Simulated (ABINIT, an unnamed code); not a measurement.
# GaP (P6_3mc): one start, several treatments of the self-energy

Wanted: the gap of GaP (P6_3mc) under several approximations, with cost.

Program: ABINIT 10.8.3. Level of theory: LDA and many-body steps on it, plane waves. Results are calculated unless marked as measured.

Report form: the programs' logs are mostly left out.

**1. The starting structure**

It takes space group P6_3mc (No. 186, hexagonal). Conventional cell: a = 3.842 Å, b = 3.842 Å, c = 6.333 Å, α = 90.00°, β = 90.00°, γ = 120.00°. Nearest to Ga lie 4 P at 2.36 to 2.37 Å. P has 4 Ga at 2.36 to 2.37 Å nearest. Farther neighbours are not listed.

The cell and positions are those that the Materials Project relaxed with its own functionals (PBE, PBE+U or r2SCAN), kept fixed. This is not the form that GaP usually takes at ambient conditions.

**2. Empty states on the mesh, 3×3×2 mesh, 599 bands**

This step: ABINIT 10.8.3; DFT, LDA, plane waves, norm-conserving pseudopotentials.

The sums over transitions need many empty states on a uniform mesh; this step solves for them.

The input, run.abi:

```
acell 3*1.0 Angstrom
rprim 
  3.841718884622 -0.000000000005 0.000000000000
  -1.920859442307 3.327026148284 0.000000000000
  0.000000000000 0.000000000000 6.332932730000
ntypat 2
znucl 31 15
natom 4
typat 1 1 2 2
xred 
  0.666666666667 0.333333333333 0.500054490000
  0.333333333333 0.666666666667 0.000054490000
  0.666666666667 0.333333333333 0.873945510000
  0.333333333333 0.666666666667 0.373945510000
pp_dirpath "pseudos"
pseudos "Ga.upf, P.upf"
ecut 45
ngkpt 3 3 2
nshiftk 1
shiftk 0 0 0
kptopt 1
chksymbreak 0
iscf -2
irdden 1
istwfk *1
nband 599
nbdbuf 54
tolwfr 1e-09
nstep 60
prtvol 0
indata_prefix "in"
outdata_prefix "out"
tmpdata_prefix "tmp"
```

Run with:

```
$ OMP_NUM_THREADS=1 mpirun -n 6 abinit run.abi > log
```

Wall time 14 min (6 MPI ranks of Arm Neoverse N1, shared host); peak memory 1.1 GiB; 83 min of CPU time.

This step gave:

| Quantity | Value |
| --- | --- |
| gap | 1.189 eV |
| k of the valence top | 0, 0, 0 |
| k of the conduction bottom | 0, 0, 0 |
| least direct gap | 1.189 eV |
| k points computed | 6 |
| lowest point of the top converged band, above the valence top | 182.9732 eV |

On this mesh the gap is 1.189 eV.

The density comes from a self-consistent run that is not shown.

**3. Screening, 3×3×2 mesh, 238 bands, screening to 176.9 eV**

The RPA dielectric matrix is built and inverted for each q.

This step: RPA screening on LDA, plane waves, norm-conserving pseudopotentials.

Changes to run.abi since step 2:

```diff
@@ -22,10 +22,11 @@
 chksymbreak 0
-iscf -2
-irdden 1
 istwfk *1
-nband 599
-nbdbuf 54
-tolwfr 1e-09
-nstep 60
-prtvol 0
+occopt 1
+irdwfk 1
+optdriver 3
+nband 238
+ecuteps 6.5
+inclvkb 2
+awtr 1
+symchi 1
 indata_prefix "in"
```

Run with:

```
$ OMP_NUM_THREADS=1 mpirun -n 8 abinit run.abi > log
```

Elapsed: 2.1 min, on 8 MPI ranks; peak memory 2.6 GiB.

This step gave:

```
ε∞ with local fields, on this mesh, along the program's q direction : 21.68
the same without local fields                                       : 23.63
plasma frequency                                                    : 29.76 eV
plane waves in the screening matrix                                 : 415
```

Local fields lower ε∞ by 8 %. On a Γ-centred mesh this coarse the value itself is usually too large, while a short band sum pulls it down.

**4. G0W0, Godby-Needs plasmon pole**

The self-energy is evaluated for the states that the input lists, and the levels follow from it, in one-shot runs by the linearised quasiparticle equation.

This step: G0W0 on LDA, plane waves, norm-conserving pseudopotentials.

Changes to run.abi since step 3:

```diff
@@ -25,8 +25,15 @@
 irdwfk 1
-optdriver 3
+optdriver 4
 nband 238
+gwcalctyp 0
+ecutsigx 45
+symsigma 1
+nkptgw 1
+kptgw 
+  0.0000000000 0.0000000000 0.0000000000
+bdgw 
+  25 28
 ecuteps 6.5
-inclvkb 2
-awtr 1
-symchi 1
+irdscr 1
+ppmodel 1
 indata_prefix "in"
```

The job ended after 16 s (8 MPI ranks; peak memory 2.1 GiB).

This step gave:

| Property | Result |
| --- | --- |
| G0W0 gap on the points computed | 2.193 eV |
| starting gap on the mesh | 1.189 eV |
| k of the valence top | 0, 0, 0 |
| k of the conduction bottom | 0, 0, 0 |
| Z at the valence top | 0.781 |
| Z at the conduction bottom | 0.798 |
| least direct G0W0 gap on the computed points | 2.193 eV |

The gap on the mesh goes from 1.19 eV to 2.19 eV, a correction of +1.00 eV.

**5. G0W0, Hybertsen-Louie plasmon pole**

Changes to run.abi since step 4:

```diff
@@ -37,3 +37,3 @@
 irdscr 1
-ppmodel 1
+ppmodel 2
 indata_prefix "in"
```

Wall time 16 s (8 MPI ranks); peak memory 2 GiB.

This step gave:

| Property | Result |
| --- | --- |
| G0W0 gap on the points computed | 2.343 eV |
| starting gap on the mesh | 1.189 eV |
| k of the valence top | 0, 0, 0 |
| k of the conduction bottom | 0, 0, 0 |
| Z at the valence top | 0.852 |
| Z at the conduction bottom | 0.855 |
| least direct G0W0 gap on the computed points | 2.343 eV |

Against G0W0 in ABINIT (3×3×2 mesh, 238 bands, screening to 176.9 eV, Godby-Needs plasmon pole), the gap moves by +0.150 eV.

**6. G0W0, von der Linden-Horsch plasmon pole**

Changes to run.abi since step 5:

```diff
@@ -37,3 +37,3 @@
 irdscr 1
-ppmodel 2
+ppmodel 3
 indata_prefix "in"
```

It took 14 s on 8 MPI ranks; peak memory 1.8 GiB; 1.8 min of CPU time.

Numbers from this step:

| Property | Result |
| --- | --- |
| G0W0 gap on the points computed | 2.319 eV |
| starting gap on the mesh | 1.189 eV |
| k of the valence top | 0, 0, 0 |
| k of the conduction bottom | 0, 0, 0 |
| least direct G0W0 gap on the computed points | 2.319 eV |

Against G0W0 in ABINIT (3×3×2 mesh, 238 bands, screening to 176.9 eV, Godby-Needs plasmon pole), the gap moves by +0.126 eV.

**7. One-shot Hartree-Fock**

This step: one-shot Hartree-Fock on LDA, plane waves, norm-conserving pseudopotentials.

Changes to run.abi since step 6:

```diff
@@ -26,4 +26,4 @@
 optdriver 4
-nband 238
-gwcalctyp 0
+nband 30
+gwcalctyp 5
 ecutsigx 45
@@ -35,5 +35,4 @@
   25 28
-ecuteps 6.5
-irdscr 1
-ppmodel 3
+ixc_sigma 40
+fftgw 31
 indata_prefix "in"
```

Elapsed: 5.4 s, on 8 MPI ranks; peak memory 0.36 GiB; 42 s of CPU time.

This step gave:

- quasiparticle gap on the points computed: 7.938 eV
- starting gap on the mesh: 1.189 eV
- k of the valence top: 0, 0, 0
- k of the conduction bottom: 0, 0, 0
- least direct quasiparticle gap on the computed points: 7.938 eV

Against G0W0 in ABINIT (3×3×2 mesh, 238 bands, screening to 176.9 eV, Godby-Needs plasmon pole), the gap moves by +5.745 eV.

**8. Side by side**

Times are wall times on 8 MPI ranks of Arm Neoverse N1, shared host, good to a factor of about two. A run's time includes the screening step that it read.

```
                                     run   mesh  bands  screening cutoff (eV)  DFT gap (eV)  gap on the mesh (eV)  direct (eV)  ε∞ used     time
          G0W0, Godby-Needs plasmon pole  3×3×2    238                  176.9         1.189                 2.193        2.193    21.68  2.4 min
      G0W0, Hybertsen-Louie plasmon pole  3×3×2    238                  176.9         1.189                 2.343        2.343    21.68  2.4 min
G0W0, von der Linden-Horsch plasmon pole  3×3×2    238                  176.9         1.189                 2.319        2.319    21.68  2.3 min
                   one-shot Hartree-Fock  3×3×2      -                      -         1.189                 7.938        7.938        -    5.4 s
```

**9. Outcome**

| Item | Value |
| --- | --- |
| G0W0, Godby-Needs plasmon pole | 2.193 eV |
| G0W0, Hybertsen-Louie plasmon pole | 2.343 eV |
| G0W0, von der Linden-Horsch plasmon pole | 2.319 eV |
| one-shot Hartree-Fock | 7.938 eV |
| known limits | not at the basis limit; no spin-orbit coupling; coarse k mesh |

**Reading.** G0W0, Hybertsen-Louie plasmon pole: +0.150 eV against G0W0, Godby-Needs plasmon pole. G0W0, von der Linden-Horsch plasmon pole: +0.126 eV against G0W0, Godby-Needs plasmon pole. One-shot Hartree-Fock: +5.745 eV against G0W0, Godby-Needs plasmon pole. Bare exchange alone opens the gap to 7.94 eV; against G0W0, correlation takes back 5.74 eV. Bands and cutoff are finite, so the gap is not at the basis limit. The miss can reach some tenths of an eV and take either sign; the mesh is an error of its own. In the G0W0 runs levels were corrected at 1 k point alone, so a gap called «on the mesh» is the least over those, and an edge elsewhere would be missed. The 3×3×2 mesh is coarse for this cell, which bears on the long-range parts of exchange and screening. The many-body steps are scalar-relativistic: spin-orbit coupling is not in them.

[Paths, hosts, dates, memory and timing lines, banners, echoed tables and standing remarks are left out of the program output.]

[Logs are printed without paths, hosts, clocks, repeated set-up lines and the standing remarks that a program may print on its own settings, such as how far it seeks lower states.]

[Runs of the session that timed out or met a known fault of the program may be left out.]

[Hosts, paths, dates, database ids (printed as entryN), source tags and the programs' standing remarks are cut or masked in the printed files.]

[G0W0 gaps are taken among the corrected bands and points alone; a level outside them can change the order at an edge.]

[Where the unnamed code stands beside ABINIT at settings called matched, ABINIT's density can come from a denser mesh and the files from another edition; pairs whose starting gaps differed by over 0.03 eV were left out, so agreement reads better than it is.]
